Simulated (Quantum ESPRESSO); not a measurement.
**NiPSe3: spin-resolved density of states**

Where do the states of the two spins of NiPSe3 lie?

Calculated with Quantum ESPRESSO 7.5; PBEsol; plane waves with GBRV 1.5 PBEsol potentials, no spin-orbit coupling.

## 1. Set-up

The structure is monoclinic, space group C2/m (No. 12). The conventional cell has a = 6.160 Å, b = 10.677 Å, c = 6.932 Å, α = 90.00°, β = 107.18°, γ = 90.00°. Nearest to Ni lie 6 Se at 2.50 to 2.51 Å. P has 1 P at 2.24 Å and 3 Se at 2.25 Å nearest. Nearest to Se lie 1 P at 2.25 Å and 2 Ni at 2.50 Å. Nearest to Se lie 1 P at 2.25 Å and 2 Ni at 2.50 to 2.51 Å. Farther neighbours and most contacts between anions are not listed.

The cell comes from Materials Project 2023-11-01, a database of computed structures, and need not be the stable phase.

## 2. The magnetic state

This state came out lowest in a comparison of starts that is told elsewhere.

The input, pw.in:

```
&CONTROL
  calculation = 'scf'
  prefix = 'pwscf'
  outdir = './tmp'
  pseudo_dir = './pseudo'
  disk_io = 'low'
/
&SYSTEM
  ibrav = 0
  celldm(1) = 8
  nat = 10
  ntyp = 4
  ecutwfc = 40
  ecutrho = 280
  nbnd = 59
  occupations = 'smearing'
  smearing = 'fd'
  degauss = 0.00367493
  nspin = 2
  starting_magnetization(1) = 0.1111
  starting_magnetization(2) = -0.1111
  starting_magnetization(3) = 0
  starting_magnetization(4) = 0
/
&ELECTRONS
  conv_thr = 2d-08
  electron_maxstep = 150
  mixing_beta = 0.3
/
ATOMIC_SPECIES
Ni1    58.6934 ni_pbesol_v1.4.uspp.F.UPF
Ni2    58.6934 ni_pbesol_v1.4.uspp.F.UPF
P      30.9738 p_pbesol_v1.5.uspp.F.UPF
Se     78.9710 se_pbesol_v1.uspp.F.UPF
CELL_PARAMETERS alat
   0.7275873130345   -1.2610132980997    0.0000000000000
   0.7275873130345    1.2610132980997    0.0000000000000
  -0.4836572129840    0.0000000000000    1.5644662278394
ATOMIC_POSITIONS crystal
Ni1     0.3333510000    0.6666490000    0.0000000000
Ni2     0.6666490000    0.3333510000    0.0000000000
P       0.9435870000    0.9435870000    0.8307960000
P       0.0564130000    0.0564130000    0.1692040000
Se      0.2815500000    0.2815500000    0.7688510000
Se      0.7184500000    0.7184500000    0.2311490000
Se      0.9227560000    0.5644540000    0.7689520000
Se      0.5644540000    0.9227560000    0.7689520000
Se      0.0772440000    0.4355460000    0.2310480000
Se      0.4355460000    0.0772440000    0.2310480000
K_POINTS automatic
4 4 4 0 0 0
```

On the command line:

```bash
OMP_NUM_THREADS=1 mpirun -n 4 pw.x -nk 4 -in pw.in > pw.out
```

The log of the run:

```text
Program PWSCF v.7.5 starts

     Message from routine setup:
     using ibrav=0 with symmetry is DISCOURAGED, use correct ibrav instead

     K-points division:     npool     =       4
     Subspace diagonalization in iterative solution of the eigenvalue problem:

     bravais-lattice index     =            0
     lattice parameter (alat)  =       8.0000  a.u.
     unit-cell volume          =    1469.8429 (a.u.)^3
     number of atoms/cell      =           10
     number of atomic types    =            4
     number of electrons       =        82.00
     number of Kohn-Sham states=           59
     kinetic-energy cutoff     =      40.0000  Ry
     charge density cutoff     =     280.0000  Ry
     scf convergence threshold =      2.0E-08
     mixing beta               =       0.3000
     number of iterations used =            8  plain     mixing
     Exchange-correlation= SLA  PW   PSX  PSC
                           (   1   4  10   8   0   0   0)

     celldm(1)=   8.000000  celldm(2)=   0.000000  celldm(3)=   0.000000
     celldm(4)=   0.000000  celldm(5)=   0.000000  celldm(6)=   0.000000

     crystal axes: (cart. coord. in units of alat)
               a(1) = (   0.727587  -1.261013   0.000000 )
               a(2) = (   0.727587   1.261013   0.000000 )
               a(3) = (  -0.483657   0.000000   1.564466 )

     reciprocal axes: (cart. coord. in units 2 pi/alat)
               b(1) = (  0.687203 -0.396507  0.212450 )
               b(2) = (  0.687203  0.396507  0.212450 )
               b(3) = ( -0.000000  0.000000  0.639196 )

     PseudoPot. # 1 for Ni read from file:
     ni_pbesol_v1.4.uspp.F.UPF
     Pseudo is Ultrasoft + core correction, Zval = 18.0

     PseudoPot. # 2 for Ni read from file:
     ni_pbesol_v1.4.uspp.F.UPF
     Pseudo is Ultrasoft + core correction, Zval = 18.0

     PseudoPot. # 3 for P  read from file:
     p_pbesol_v1.5.uspp.F.UPF
     Pseudo is Ultrasoft + core correction, Zval =  5.0

     PseudoPot. # 4 for Se read from file:
     se_pbesol_v1.uspp.F.UPF
     Pseudo is Ultrasoft + core correction, Zval =  6.0

     atomic species   valence    mass     pseudopotential
     Ni1              18.00    58.69340     Ni( 1.00)
     Ni2              18.00    58.69340     Ni( 1.00)
     P                 5.00    30.97380     P ( 1.00)
     Se                6.00    78.97100     Se( 1.00)

     Starting magnetic structure
     atomic species   magnetization
     Ni1             0.111
     Ni2            -0.111
     P               0.000
     Se              0.000

      2 Sym. Ops. (no inversion) found

   Cartesian axes

     site n.     atom                  positions (alat units)
         1        Ni1    tau(   1) = (   0.7275873   0.4202932   0.0000000  )
         2        Ni2    tau(   2) = (   0.7275873  -0.4202932   0.0000000  )
         3        P      tau(   3) = (   0.9712634   0.0000000   1.2997523  )
         4        P      tau(   4) = (   0.0002540  -0.0000000   0.2647139  )
         5        Se     tau(   5) = (   0.0378441   0.0000000   1.2028414  )
         6        Se     tau(   6) = (   0.9336733   0.0000000   0.3616248  )
         7        Se     tau(   7) = (   0.7101659  -0.4518236   1.2029994  )
         8        Se     tau(   8) = (   0.7101659   0.4518236   1.2029994  )
         9        Se     tau(   9) = (   0.2613515   0.4518236   0.3614668  )
        10        Se     tau(  10) = (   0.2613515  -0.4518236   0.3614668  )

     number of k points=    24  Fermi-Dirac smearing, width (Ry)=  0.0037
                       cart. coord. in units 2pi/alat
        k(    1) = (   0.0000000   0.0000000   0.0000000), wk =   0.0156250
        k(    2) = (   0.0000000   0.0000000   0.1597989), wk =   0.0312500
        k(    3) = (   0.0000000   0.0000000  -0.3195978), wk =   0.0156250
        k(    4) = (   0.1718007   0.0991266   0.0531125), wk =   0.0625000
        k(    5) = (   0.1718007   0.0991266   0.2129114), wk =   0.0625000
        [... 19 further k-points ...]

     Dense  grid:   116123 G-vectors     FFT dimensions: (  64,  64,  72)

     Smooth grid:    50317 G-vectors     FFT dimensions: (  48,  48,  54)

     Check: negative core charge=   -0.000002
     Generating pointlists ...
     new r_m :   0.2437 (alat units)  1.9496 (a.u.) for type    1
     new r_m :   0.2437 (alat units)  1.9496 (a.u.) for type    2
     new r_m :   0.2184 (alat units)  1.7471 (a.u.) for type    3
     new r_m :   0.2189 (alat units)  1.7512 (a.u.) for type    4

     Initial potential from superposition of free atoms

     starting charge      77.9993, renormalised to      82.0000
     Starting wfcs are   58 randomized atomic wfcs +    1 random wfcs

     Self-consistent Calculation

     iteration #  1     ecut=    40.00 Ry     beta= 0.30
     Davidson diagonalization with overlap
     ethr =  1.00E-02,  avg # of iterations =  5.6

     total energy              =    -956.52103108 Ry
     estimated scf accuracy    <      51.38376677 Ry

     total magnetization       =     0.00 Bohr mag/cell
     absolute magnetization    =     3.25 Bohr mag/cell

     iteration #  2     ecut=    40.00 Ry     beta= 0.30
     Davidson diagonalization with overlap
     ethr =  1.00E-02,  avg # of iterations =  3.0

     total energy              =    -976.79960170 Ry
     estimated scf accuracy    <      50.57533642 Ry

     total magnetization       =     0.00 Bohr mag/cell
     absolute magnetization    =     0.29 Bohr mag/cell

     [... further iterations left out ...]

     iteration # 19     ecut=    40.00 Ry     beta= 0.30
     Davidson diagonalization with overlap
     ethr =  3.22E-10,  avg # of iterations =  1.3

     total energy              =    -977.05549430 Ry
     estimated scf accuracy    <       0.00000008 Ry

     total magnetization       =    -0.00 Bohr mag/cell
     absolute magnetization    =     2.38 Bohr mag/cell

     iteration # 20     ecut=    40.00 Ry     beta= 0.30
     Davidson diagonalization with overlap
     ethr =  9.67E-11,  avg # of iterations =  3.3

     Magnetic moment per site  (integrated on atomic sphere of radius R)
     atom   1 (R=0.244)  charge= 16.6112  magn=  0.8313
     atom   2 (R=0.244)  charge= 16.6112  magn= -0.8313
     atom   3 (R=0.218)  charge=  2.5237  magn=  0.0000
     atom   4 (R=0.218)  charge=  2.5237  magn=  0.0000
     atom   5 (R=0.219)  charge=  2.9723  magn= -0.0000
     atom   6 (R=0.219)  charge=  2.9723  magn= -0.0000
     atom   7 (R=0.219)  charge=  2.9720  magn=  0.0007
     atom   8 (R=0.219)  charge=  2.9720  magn= -0.0007
     atom   9 (R=0.219)  charge=  2.9720  magn= -0.0007
     atom  10 (R=0.219)  charge=  2.9720  magn=  0.0007

     End of self-consistent calculation

     [... lines left out ...]
     the Fermi energy is     7.0463 ev

!    total energy              =    -977.05549447 Ry
     estimated scf accuracy    <          4.8E-09 Ry
     smearing contrib. (-TS)   =      -0.00118991 Ry
     internal energy E=F+TS    =    -977.05430456 Ry

     The total energy is F=E-TS. E is the sum of the following terms:
     one-electron contribution =    -804.13407177 Ry
     hartree contribution      =     434.27789773 Ry
     xc contribution           =    -258.49654348 Ry
     ewald contribution        =    -348.70158704 Ry

     total magnetization       =     0.00 Bohr mag/cell
     absolute magnetization    =     2.38 Bohr mag/cell

     convergence has been achieved in  20 iterations

=------------------------------------------------------------------------------=
   JOB DONE.
=------------------------------------------------------------------------------=
```

Wall time 4.1 min (4 MPI ranks of Arm Neoverse V1, shared host); peak memory 1.2 GiB; 16 min of CPU time.

Spin moment in the atom's sphere by atom:

| atom | spin moment in the atom's sphere (μB) |
| --- | --- |
| Ni1 | 0.831 |
| Ni2 | -0.831 |
| P3 | 0.000 |
| P4 | 0.000 |
| Se5 | 0.000 |
| Se6 | 0.000 |
| Se7 | 0.001 |
| Se8 | -0.001 |
| Se9 | -0.001 |
| Se10 | 0.001 |

This step gave:

```
smearing term TS       : 0.01619 eV
magnetization          : 0 μB
absolute magnetization : 2.375 μB
final state            : antiferromagnetic
```

(Part 1 of 2 ends here.)

[Logs and program files are shortened in this print: banners, set-up blocks, solver, clock and traceback lines can be left out without a mark of their own.]

[Logs are printed without paths, hosts, clocks, repeated set-up lines and the standing remarks that a program may print on its own settings, such as how far it seeks lower states.]

[Hosts, paths, dates, database ids (printed as entryN), source tags and the programs' standing remarks are cut or masked in the printed files.]

[Where a cell is said to come from a database of computed structures, the database is the Materials Project.]
